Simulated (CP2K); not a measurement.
# Near-edge X-ray absorption of nitrogen by TDDFT, part 3 of 3

Aim: the absorption lines of gas-phase nitrogen (N K edge), atom by atom, and how they depend on functional, basis and the core-level correction. Measured (x-ray absorption, literature calibration value, quoted in K-shell x-ray spectroscopy of atomic nitrogen, arxiv:1203.4250, 2012): N 1s → π*, v = 0 at 400.868 eV.

CP2K 2026.2; core excitations of nitrogen by linear-response TDDFT with core-valence separation.

So far. Step 9 (GW2X on another functional, N K edge): Against PBEh(45%) in aug-cc-pVTZ, the leading line moves by +3.45 eV, to 399.22 eV. The next line of N1 over the strength cut lies 7.54 eV higher, against 6.26. Step 10 (Another basis, N K edge): Against PBEh(45%) in aug-cc-pVTZ, the leading line moves by -0.17 eV, to 395.60 eV. The next line of N1 over the strength cut lies 17.51 eV higher, against 6.26.

**11. Another basis, N K edge**

Level of this step: core excitations by linear-response TDDFT with core-valence separation, all-electron GAPW, PBEh(45%) (CP2K).

Changed: basis from aug-cc-pVTZ to 6-311G**.

Contents of run.inp:

```
&GLOBAL
  PROJECT mol
  RUN_TYPE ENERGY
  PRINT_LEVEL LOW
  PREFERRED_DIAG_LIBRARY SCALAPACK
&END GLOBAL
&FORCE_EVAL
  &DFT
    BASIS_SET_FILE_NAME EMSL_BASIS_SETS
    POTENTIAL_FILE_NAME POTENTIAL
    AUTO_BASIS RI_XAS MEDIUM
    CHARGE 0
    &MGRID
      CUTOFF 300
      REL_CUTOFF 50
      NGRIDS 5
    &END MGRID
    &QS
      METHOD GAPW
    &END QS
    &POISSON
      PERIODIC NONE
      PSOLVER WAVELET
    &END POISSON
    &SCF
      SCF_GUESS ATOMIC
      EPS_SCF 1.0E-07
      MAX_SCF 60
    &END SCF
    &XC
      &XC_FUNCTIONAL
        &HYB_GGA_XC_PBEH
          _BETA 0.45
        &END HYB_GGA_XC_PBEH
      &END XC_FUNCTIONAL
      &HF
        FRACTION 0.45
        &MEMORY
          MAX_MEMORY 3600
        &END MEMORY
      &END HF
    &END XC
    &XAS_TDP
      &DONOR_STATES
        DEFINE_EXCITED BY_INDEX
        ATOM_LIST 1
        STATE_TYPES 1s
        N_SEARCH 2
        LOCALIZE
      &END DONOR_STATES
      TAMM_DANCOFF T
      N_EXCITED 30
      GRID N 150 200
      &KERNEL
        RI_REGION 3
        &XC_FUNCTIONAL
          &HYB_GGA_XC_PBEH
            _BETA 0.45
          &END HYB_GGA_XC_PBEH
        &END XC_FUNCTIONAL
        &EXACT_EXCHANGE
          FRACTION 0.45
        &END EXACT_EXCHANGE
      &END KERNEL
    &END XAS_TDP
    &LOCALIZE
    &END LOCALIZE
  &END DFT
  &SUBSYS
    &CELL
      ABC 10 10 10
      PERIODIC NONE
    &END CELL
    &TOPOLOGY
      &CENTER_COORDINATES
      &END CENTER_COORDINATES
    &END TOPOLOGY
    &COORD
      N     0.552905    0.000000    0.000000
      N    -0.552905   -0.000000   -0.000000
    &END COORD
    &KIND N
      BASIS_SET 6-311G**
      POTENTIAL ALL
    &END KIND
  &END SUBSYS
&END FORCE_EVAL
```

On the command line:

```console
> OMP_NUM_THREADS=2 cp2k.psmp -i run.inp -o run.out
```

Numbers of over 12 decimals in the logs are rounded to 6 here.

Output:

```text
 [... SCF ...]
 Total energy:                                              -109.424659
 [...]
  # Start of calculations for donor state of type 1s for atom   1 of kind N
    The following localized MO(s) have been associated with the donor state(s)
    based on the overlap with the components of a minimal STO basis:
                                             Spin   MO index     overlap(sum)
                                                1          1          0.99967
    The next best overlap for spin 1 is 0.00000 for MO with index    1
    Mulliken population analysis retricted to the associated MO(s) yields:
                                                  Spin  MO index     charge
                                                     1         1      1.000
    Calculations done:
    First singlet XAS excitation energy (eV):                395.727080
  !===========================================================================!
  !     End of TDDFPT driven X-rays absorption spectroscopy calculations      !
  !===========================================================================!
 ENERGY| Total FORCE_EVAL ( QS ) energy [hartree]           -109.424659
```

Elapsed: 7.7 s, on 2 threads of Arm Neoverse V2, shared host; peak memory 0.84 GiB; 12 s of CPU time.

Against PBEh(45%) in aug-cc-pVTZ, the leading line moves by -0.04 eV, to 395.73 eV. The next line of N1 over the strength cut lies 14.21 eV higher, against 6.26.

```
                     atom  energy (eV)  states  strength, one atom
N1 (bonded to N), 2 alike       395.73       2              0.1293
                                409.94       1              0.0024
                                412.36       2              0.0723
                                413.06       1              0.0235
```

**12. Scalar relativity, N K edge**

Changed: relativity from none to ZORA.

Contents of run.inp:

```
&GLOBAL
  PROJECT mol
  RUN_TYPE ENERGY
  PRINT_LEVEL LOW
  PREFERRED_DIAG_LIBRARY SCALAPACK
&END GLOBAL
&FORCE_EVAL
  &DFT
    BASIS_SET_FILE_NAME EMSL_BASIS_SETS
    POTENTIAL_FILE_NAME POTENTIAL
    AUTO_BASIS RI_XAS MEDIUM
    CHARGE 0
    &MGRID
      CUTOFF 300
      REL_CUTOFF 50
      NGRIDS 5
    &END MGRID
    &QS
      METHOD GAPW
    &END QS
    &POISSON
      PERIODIC NONE
      PSOLVER WAVELET
    &END POISSON
    &SCF
      SCF_GUESS ATOMIC
      EPS_SCF 1.0E-07
      MAX_SCF 60
    &END SCF
    &RELATIVISTIC
      METHOD ZORA
      ZORA_TYPE MP
      TRANSFORMATION ATOM
    &END RELATIVISTIC
    &XC
      &XC_FUNCTIONAL
        &HYB_GGA_XC_PBEH
          _BETA 0.45
        &END HYB_GGA_XC_PBEH
      &END XC_FUNCTIONAL
      &HF
        FRACTION 0.45
        &MEMORY
          MAX_MEMORY 3600
        &END MEMORY
      &END HF
    &END XC
    &XAS_TDP
      &DONOR_STATES
        DEFINE_EXCITED BY_INDEX
        ATOM_LIST 1
        STATE_TYPES 1s
        N_SEARCH 2
        LOCALIZE
      &END DONOR_STATES
      TAMM_DANCOFF T
      N_EXCITED 30
      GRID N 150 200
      &KERNEL
        RI_REGION 3
        &XC_FUNCTIONAL
          &HYB_GGA_XC_PBEH
            _BETA 0.45
          &END HYB_GGA_XC_PBEH
        &END XC_FUNCTIONAL
        &EXACT_EXCHANGE
          FRACTION 0.45
        &END EXACT_EXCHANGE
      &END KERNEL
    &END XAS_TDP
    &LOCALIZE
    &END LOCALIZE
  &END DFT
  &SUBSYS
    &CELL
      ABC 10 10 10
      PERIODIC NONE
    &END CELL
    &TOPOLOGY
      &CENTER_COORDINATES
      &END CENTER_COORDINATES
    &END TOPOLOGY
    &COORD
      N     0.552905    0.000000    0.000000
      N    -0.552905   -0.000000   -0.000000
    &END COORD
    &KIND N
      BASIS_SET aug-cc-pVTZ
      POTENTIAL ALL
    &END KIND
  &END SUBSYS
&END FORCE_EVAL
```

Output:

```text
 [... SCF ...]
 Total energy:                                              -109.515828
 [...]
  # Start of calculations for donor state of type 1s for atom   1 of kind N
    The following localized MO(s) have been associated with the donor state(s)
    based on the overlap with the components of a minimal STO basis:
                                             Spin   MO index     overlap(sum)
                                                1          2          1.01623
    The next best overlap for spin 1 is 0.00000 for MO with index    1
    Mulliken population analysis retricted to the associated MO(s) yields:
                                                  Spin  MO index     charge
                                                     1         2      1.018
    Calculations done:
    First singlet XAS excitation energy (eV):                396.001534
  !===========================================================================!
  !     End of TDDFPT driven X-rays absorption spectroscopy calculations      !
  !===========================================================================!
 ENERGY| Total FORCE_EVAL ( QS ) energy [hartree]           -109.515828
```

It took 15 s on 2 threads; peak memory 1.1 GiB; 25 s of CPU time.

Against PBEh(45%) in aug-cc-pVTZ, the leading line moves by +0.23 eV, to 396.00 eV. The next line of N1 over the strength cut lies 6.31 eV higher, against 6.26.

**13. The N K edge level by level**

```
           level  exact exchange (%)  N1 (eV)
             PBE                   0   381.80
            PBE0                  25   389.67
       PBEh(45%)                  45   395.77
       PBEh(60%)                  60   400.24
     PBE0 + GW2X                  25   403.37
PBEh(45%) + GW2X                  45   401.06
PBEh(60%) + GW2X                  60   399.22
```

Leading lines.

**14. Against the measurement, N K edge**

Computed minus measured (eV); the lines are matched by atom and order, which is our assignment:

```
              level  N 1s → π*, v = 0, 400.868 eV
                PBE                        -19.07
               PBE0                        -11.20
          PBEh(45%)                         -5.10
          PBEh(60%)                         -0.63
        PBE0 + GW2X                         +2.50
   PBEh(45%) + GW2X                         +0.19
   PBEh(60%) + GW2X                         -1.65
    PBEh(45%), pc-1                         -5.27
PBEh(45%), 6-311G**                         -5.14
    PBEh(45%), ZORA                         -4.87
```

**15. Summary of results**

```
N 1s ionisation energy, PBEh(45%) + GW2X  : N1 408.46 eV
N K edge, leading lines, PBEh(45%) + GW2X : N1 401.06 eV
```

Against the measurement, PBEh(45%) + GW2X comes nearest (0.19 eV off). The measured value is the lowest vibrational level, the computed one vertical. One molecule doesn't rank the functionals. ZORA raises the N K line by 0.23 eV in this basis. With GW2X the ionisation energy of N1 follows the functional less (408.05, 408.46 and 408.75 eV) than the term value does (4.68, 7.40 and 9.53 eV). At the N K edge the leading line of N1 moves from 381.8 eV (PBE) to 400.2 eV (PBEh(60%)); with GW2X it lies at 403.4 eV (PBE0), 401.1 eV (PBEh(45%)) and 399.2 eV (PBEh(60%)). Lines are vertical, at one geometry, with no vibrational structure. GW2X ionisation energies and lines can be off by 1 to 2 eV either way, and a good line position may hide errors that cancel. These values hold no scalar relativity, about 0.2 eV for N 1s. Rydberg lines, and the discretised continuum above threshold, depend on the basis and the box.

[Banner, clock and machine lines of the logs are left out without a mark of their own.]

[Logs are printed without paths, hosts, clocks, repeated set-up lines and the standing remarks that a program may print on its own settings, such as how far it seeks lower states.]

[Hosts, paths, dates, database ids (printed as entryN), source tags and the programs' standing remarks are cut or masked in the printed files.]
